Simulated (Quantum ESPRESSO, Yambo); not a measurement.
# CdSe (F-43m): Bethe-Salpeter spectra with Yambo, part 2 of 2

Aim: the absorption spectrum of CdSe (F-43m) with electron-hole interaction, and what each part of the kernel does.

Quantum ESPRESSO 7.5 and Yambo 5.3.0; PBE and many-body steps on it, plane waves. Known limits of the many-body steps: not at the basis limit; exchange with frozen shells missing; mesh may overstate the screening; no spin-orbit coupling; coarse k mesh; bindings not settled in the k mesh.

So far. Step 10 (Finite momentum (q 3)): The lowest state lies at 2.367 eV.

## Step 11: RPA with local fields (no direct term) (continued)

The ε₂ has structure finer than the step of the table below, so its rows give means over 0.2 eV, whole bins alone (the curve runs from 0 to 7 eV). Peaks (eV: height): BSE 1.70: 115, 3.80: 27.7, 6.15: 24.3; no electron-hole interaction 1.70: 118, 3.80: 29.1, 6.10: 29.5.

Field along x; broadening 0.1 eV; transition window only. Limits: finite bands, cutoff and mesh; exchange with frozen shells missing; mesh may overstate the screening; no spin-orbit coupling. ε₂ against photon energy; means over each step:

```
photon energy (eV)    BSE  no electron-hole interaction
               0.2  0.561                         0.576
               0.4  0.733                         0.753
               0.6   1.00                          1.03
               0.8   1.47                          1.51
               1.0   2.37                          2.46
               1.2   4.51                          4.73
               1.4   11.8                          12.8
               1.6   57.9                          63.1
               1.8   71.4                          67.1
               2.0   14.5                          13.6
               2.2   5.19                          5.01
               2.4   2.73                          2.69
               2.6   1.79                          1.79
               2.8   1.39                          1.42
               3.0   1.28                          1.35
               3.2   1.47                          1.61
               3.4   2.31                          2.72
               3.6   6.66                          8.92
               3.8   21.8                          23.4
               4.0   9.62                          8.78
               4.2   12.5                          12.0
               4.4   5.84                          5.04
               4.6   1.96                          1.90
               4.8   1.31                          1.40
               5.0   1.34                          1.59
               5.2   2.43                          3.34
               5.4   5.89                          8.10
               5.6   9.55                          11.3
               5.8   4.76                          6.13
               6.0   9.34                          17.0
               6.2   19.3                          18.7
               6.4   11.1                          9.83
               6.6   6.09                          5.63
               6.8   3.78                          3.60
```

The program warns that the window of bands cuts a degenerate level, which breaks the symmetry of states and spectrum.

## Step 12: One G vector in the direct term

Input file bse10.in:

```
optics
bss
bse
em1s
dipoles
rim_cut
RandQpts= 1000000
RandGvec= 1 RL
Chimod= "HARTREE"
BSKmod= "SEX"
BSEmod= "resonant"
BSSmod= "d"
BSENGexx= 30 Ry
BSENGBlk= 1 RL
% BSEQptR
 1 | 1 |
%
% BSEBands
 16 | 23 |
%
% BEnRange
 0 | 5 | eV
%
% BDmRange
 0.1 | 0.1 | eV
%
BEnSteps= 101
% BLongDir
 1 | 0 | 0 |
%
% BndsRnXs
 1 | 79 |
%
NGsBlkXs= 6 Ry
% LongDrXs
 1 | 1 | 1 |
%
% KfnQP_E
 1.157 | 1.0 | 1.0 |
%
WRbsWF
```

Run with:

```
OMP_NUM_THREADS=1 mpirun -n 4 yambo -F bse10.in -J bse10,bse3_W -C bse10 > bse10.log
```

The run ended normally, though the input holds a fault or crude settings.

The fault put into this input: one G vector in the direct term.

## Step 13: The runs together

```
                                   run   mesh  transitions  broadening (eV)  direct gap (eV)  lowest state (eV)  binding (eV)  mesh cell's term (eV)  tallest peak (eV)  height
                              excitons  4×4×4          960              0.1            1.704              1.658         0.046                  0.059               1.65     128
                      levels from G0W0  4×4×4          960              0.1            1.705              1.659         0.046                  0.059               1.65     128
            triplet (no exchange term)  4×4×4          960              0.1            1.704              1.642         0.063                  0.059                  -       -
                   beyond Tamm-Dancoff  4×4×4          960              0.1            1.704              1.658         0.047                  0.059               1.65     127
                 finite momentum (q 2)  4×4×4          960              0.1                -              2.038             -                      -               4.20    6.54
                 finite momentum (q 3)  4×4×4          960              0.1                -              2.367             -                      -                  -       -
RPA with local fields (no direct term)  4×4×4          960              0.1            1.704                  -             -                      -               1.70     115
```

## Step 14: What came out

```json
{
 "excitons": "lowest state 1.658 eV (not settled in the k mesh)",
 "levels from G0W0": "lowest state 1.659 eV (not settled in the k mesh)",
 "triplet (no exchange term)": "lowest state 1.642 eV (not settled in the k mesh)",
 "beyond Tamm-Dancoff": "lowest state 1.658 eV (not settled in the k mesh)",
 "finite momentum (q 2)": "lowest state 2.038 eV (not settled in the k mesh)",
 "finite momentum (q 3)": "lowest state 2.367 eV (not settled in the k mesh)",
 "RPA with local fields (no direct term)": "tallest peak 1.7 eV"
}
```

**Reading.** On the 4×4×4 mesh the lowest exciton lies at 1.658 eV, 0.046 eV below the direct gap; one cell of the mesh carries a screened Coulomb term of 0.06 eV, so this binding is not shown settled. Levels from G0W0, against «excitons (4×4×4)»: the lowest state stays within 0.01 eV (keys changed: KfnQP_E, BEnRange and BEnSteps). Triplet (no exchange term), against «excitons (4×4×4)»: the lowest state moves by −0.017 eV (keys changed: BSENGexx, BEnRange and BEnSteps). Triplets are dark. Beyond Tamm-Dancoff, against «excitons (4×4×4)»: the lowest state stays within 0.01 eV (keys changed: BSEmod, BEnRange and BEnSteps). Finite momentum (q 2), against «excitons (4×4×4)»: the lowest state moves by +0.380 eV (keys changed: BSEQptR, BEnRange and BEnSteps). Finite momentum (q 3), against «excitons (4×4×4)»: the lowest state moves by +0.708 eV (keys changed: BSEQptR, BEnRange and BEnSteps). RPA with local fields (no direct term), against «excitons (4×4×4)»: the tallest peak goes from 1.65 eV to 1.70 eV (keys changed: BSKmod, BSSmod and BSHayTrs). A rigid shift treats all transitions alike. In the G0W0 table the openings from the upper filled bands to the empty bands at the same k run from +0.78 to +1.48 eV (median +1.22), where the shift is +1.16 eV, so peaks stand off by such differences. Lines within a few meV of each other can be one level split by numerical noise, or distinct levels. Screening is static and electronic alone, and only transitions inside the band window count. The norm-conserving file of at least one element keeps a d shell over frozen s and p shells of the same row. Exchange with those shells is missing from the self-energy, an error of 0.3 to 0.9 eV in cases checked, whose sign depends on which edge lies on those atoms. The RPA ε∞ on this mesh reaches over 25; with a narrow direct gap a coarse mesh can overstate it, and the correction is then too small. The many-body steps are scalar-relativistic: spin-orbit coupling is not in them.

[Paths, hosts, dates, memory and timing lines, banners, echoed tables and standing remarks are left out of the program output.]

[Logs are printed without paths, hosts, clocks, repeated set-up lines and the standing remarks that a program may print on its own settings, such as how far it seeks lower states.]

[Runs of the session that timed out or met a known fault of the program may be left out.]

[Hosts, paths, dates, database ids (printed as entryN), source tags and the programs' standing remarks are cut or masked in the printed files.]
